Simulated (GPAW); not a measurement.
# TePb: what the settings do to the optical spectrum, part 2 of 2

Settings are changed, step by step, from a base run on TePb.

GPAW 26.7.0; DFT, LDA, plane-wave PAW (GPAW data sets), scalar-relativistic, RPA, optical limit.

So far, electronic dielectric constant ε∞, mean over x, y and z (by symmetry where fewer were run): step 4 (dielectric function, RPA) 30.1.

## 8. Tetrahedron sum

Another way to do the sum over the zone.

df.py

```python
from gpaw.response.df import DielectricFunction

df = DielectricFunction('full.gpw', frequencies={'type': 'nonlinear', 'domega0': 0.03, 'omega2': 8},
                        ecut=50,
                        eta=0.1,
                        nbands=43,
                        integrationmode='tetrahedron integration',
                        txt='df.txt')
for direction in ['x']:
    df.get_dielectric_function(xc='RPA', direction=direction, filename=f'df_{direction}.csv')
```

Run with:

```sh
$ OMP_NUM_THREADS=1 python df.py
```

The log of the run:

```text
Using integrator: TetrahedronIntegrator
NonLinearFrequencyDescriptor(from 0.000 to 49.084 eV, 463 points)
Nonperiodic BCs:  [False False False]
Using integrator: TetrahedronIntegrator
NonLinearFrequencyDescriptor(from 0.000 to 49.084 eV, 463 points)
Nonperiodic BCs:  [False False False]

Calculating chi0 body with:
    Ground state adapter containing:
    Number of spins: 1
    Number of kpoints: 4096
    Number of irreducible kpoints: 145
    Number of completely occupied states: 10
    Number of partially occupied states: 10

    Linear response parametrization:
[...]
Calculating chi0 optical extensions with:
    Ground state adapter containing:
    Number of spins: 1
    Number of kpoints: 4096
    Number of irreducible kpoints: 145
    Number of completely occupied states: 10
    Number of partially occupied states: 10

    Linear response parametrization:
    Number of frequency points: 463
    Planewave cutoff: 50.0
    Number of bands: 43
    Number of planewaves: 59
    Broadening (eta): 0.1
Integrating chi0 head and wings.

Symmetries of q_c:
    Direct symmetries (Uq -> q): 48
    Indirect symmetries (TUq -> q): 0
In total 48 allowed symmetries.

145 groups of equivalent kpoints. 96.4599609375% reduction.
```

Wall time 34 s (1 thread of Arm Neoverse V2, shared host); peak memory 0.32 GiB.

Read-outs, printed or worked out from the files:

```
electronic dielectric constant ε∞, mean over x, y and z (by symmetry where fewer were run) : 28.39
centre of weight of the strongest loss peak in the window                                  : 14.51 eV
```

The tetrahedron sum gives smoother curves; where it departs from the point sum, at least one of the two isn't converged on this mesh.

The runs together. The Im ε by photon energy; read off at these points:

```tsv
photon energy (eV)	base run	tetrahedron sum
0.0	0	0
1.0	7.38	4.14
1.8	75.9	56.0
2.0	57.6	67.5
3.0	11.7	17.5
4.0	3.19	4.78
5.0	1.79	2.24
6.0	2.90	2.92
7.0	3.64	3.56
8.0	1.93	2.09
9.0	1.38	1.39
10.0	1.24	1.29
11.0	1.03	0.967
12.0	0.639	0.706
13.0	0.561	0.565
14.0	0.470	0.430
15.0	0.298	0.305
16.0	0.346	0.360
17.0	0.328	0.344
18.0	0.517	0.479
19.0	0.431	0.438
20.0	0.404	0.404
21.0	0.373	0.376
22.0	0.327	0.325
23.0	0.238	0.237
24.0	0.220	0.225
```

ε∞ goes from 30.1 to 28.4 and the centre of weight of the strongest loss peak goes from 14.2 to 14.5 eV, at about the same cost with the bands' step included (this step alone took 34 s, against 29 s).

## 9. Local-field cutoff, 20 eV

Local fields come from the short-wavelength part of the response; the cutoff sets how many plane waves describe it.

df.py

```python
from gpaw.response.df import DielectricFunction

df = DielectricFunction('full.gpw', frequencies={'type': 'nonlinear', 'domega0': 0.03, 'omega2': 8},
                        ecut=20,
                        eta=0.1,
                        nbands=43,
                        txt='df.txt')
for direction in ['x']:
    df.get_dielectric_function(xc='RPA', direction=direction, filename=f'df_{direction}.csv')
```

Run with:

```sh
$ OMP_NUM_THREADS=1 python df.py
```

The log of the run:

```text
Using integrator: PointIntegrator
NonLinearFrequencyDescriptor(from 0.000 to 49.084 eV, 463 points)
Nonperiodic BCs:  [False False False]
Using integrator: PointIntegrator
NonLinearFrequencyDescriptor(from 0.000 to 49.084 eV, 463 points)
Nonperiodic BCs:  [False False False]

Calculating chi0 body with:
    Ground state adapter containing:
    Number of spins: 1
    Number of kpoints: 4096
    Number of irreducible kpoints: 145
    Number of completely occupied states: 10
    Number of partially occupied states: 10

    Linear response parametrization:
    q_c: [0.0, 0.0, 0.0]
[...]
Calculating chi0 optical extensions with:
    Ground state adapter containing:
    Number of spins: 1
    Number of kpoints: 4096
    Number of irreducible kpoints: 145
    Number of completely occupied states: 10
    Number of partially occupied states: 10

    Linear response parametrization:
    Number of frequency points: 463
    Planewave cutoff: 20.0
    Number of bands: 43
    Number of planewaves: 15
    Broadening (eta): 0.1
Integrating chi0 head and wings.

Symmetries of q_c:
    Direct symmetries (Uq -> q): 48
    Indirect symmetries (TUq -> q): 0
In total 48 allowed symmetries.

145 groups of equivalent kpoints. 96.4599609375% reduction.

Integral kind: spectral function wings
```

Wall time 28 s (1 thread); peak memory 0.25 GiB.

This step gave:

```
electronic dielectric constant ε∞, mean over x, y and z (by symmetry where fewer were run) : 31.33
centre of weight of the strongest loss peak in the window                                  : 14.21 eV
```

The local-field cutoff is low, so local fields may not be converged.

The runs together. Table of Im ε by photon energy; read off at these points:

```tsv
photon energy (eV)	base run	local-field cutoff, 20 eV
0.0	0	0
1.0	7.38	8.05
1.7	73.0	80.5
1.8	75.9	81.0
2.0	57.6	58.1
3.0	11.7	11.0
4.0	3.19	2.98
5.0	1.79	1.70
6.0	2.90	2.92
7.0	3.64	3.63
8.0	1.93	1.90
9.0	1.38	1.37
10.0	1.24	1.26
11.0	1.03	1.05
12.0	0.639	0.653
13.0	0.561	0.578
14.0	0.470	0.483
15.0	0.298	0.310
16.0	0.346	0.384
17.0	0.328	0.342
18.0	0.517	0.544
19.0	0.431	0.443
20.0	0.404	0.419
21.0	0.373	0.380
22.0	0.327	0.332
23.0	0.238	0.242
24.0	0.220	0.229
```

ε∞ goes from 30.1 to 31.3 and the centre of weight of the strongest loss peak stays at 14.2 eV, at about the same cost with the bands' step included (this step alone took 28 s, against 29 s).

## 10. The ladder

Missteps, static runs and runs along another axis are left out of this table.

Times include the step that made the bands; memory is that of the last step alone.

Times are for 1 thread of Arm Neoverse V2, shared host. Results by setting:

```tsv
no.	run	electronic dielectric constant ε∞, mean over x, y and z (by symmetry where fewer were run)	time	memory (GiB)
1	dielectric function, RPA	30.09	4.4 min	0.31
2	scissors of 0.5 eV	24.25	4.4 min	0.31
3	fewer bands	29.98	4.1 min	0.3
4	tetrahedron sum	28.39	4.5 min	0.32
5	local-field cutoff, 20 eV	31.33	4.4 min	0.25
```

## 11. Summary of results

| Property | Result |
| --- | --- |
| electronic dielectric constant ε∞, mean over x, y and z (by symmetry where fewer were run) (RPA) | 30.1 |
| centre of weight of the strongest loss peak in the window, first axis | 14.2 eV |

**Reading.** ε∞, missteps apart, moves most in “scissors of 0.5 eV” (-19 %), “tetrahedron sum” (-6 %) and “local-field cutoff, 20 eV” (+4 %). It changes by under 1 % in “fewer bands”. On the mesh the gap is 0.62 eV and the least direct gap 0.62 eV. Across the runs of step 10 the electronic dielectric constant ε∞, mean over x, y and z (by symmetry where fewer were run) runs from 24.2 (scissors of 0.5 eV) to 31.3 (local-field cutoff, 20 eV). Excitons and phonon-assisted transitions are missing; LDA gaps are as a rule too small, which pulls the onset down and ε∞ up, while the missing spin-orbit coupling works the other way with such heavy atoms. Spin-orbit coupling is left out although heavy atoms are present. In the base run the sum runs over mesh points 0.11 Å⁻¹ apart with no interpolation, so peaks are partly noise of the mesh; over so small a direct gap single mesh points weigh heavily, so ε∞, n and their changes from run to run can be far off.

[Machine, clock and banner lines and Python warnings are left out of the logs.]

[Logs are printed without paths, hosts, clocks, repeated set-up lines and the standing remarks that a program may print on its own settings, such as how far it seeks lower states.]

[Hosts, paths, dates, database ids (printed as entryN), source tags and the programs' standing remarks are cut or masked in the printed files.]
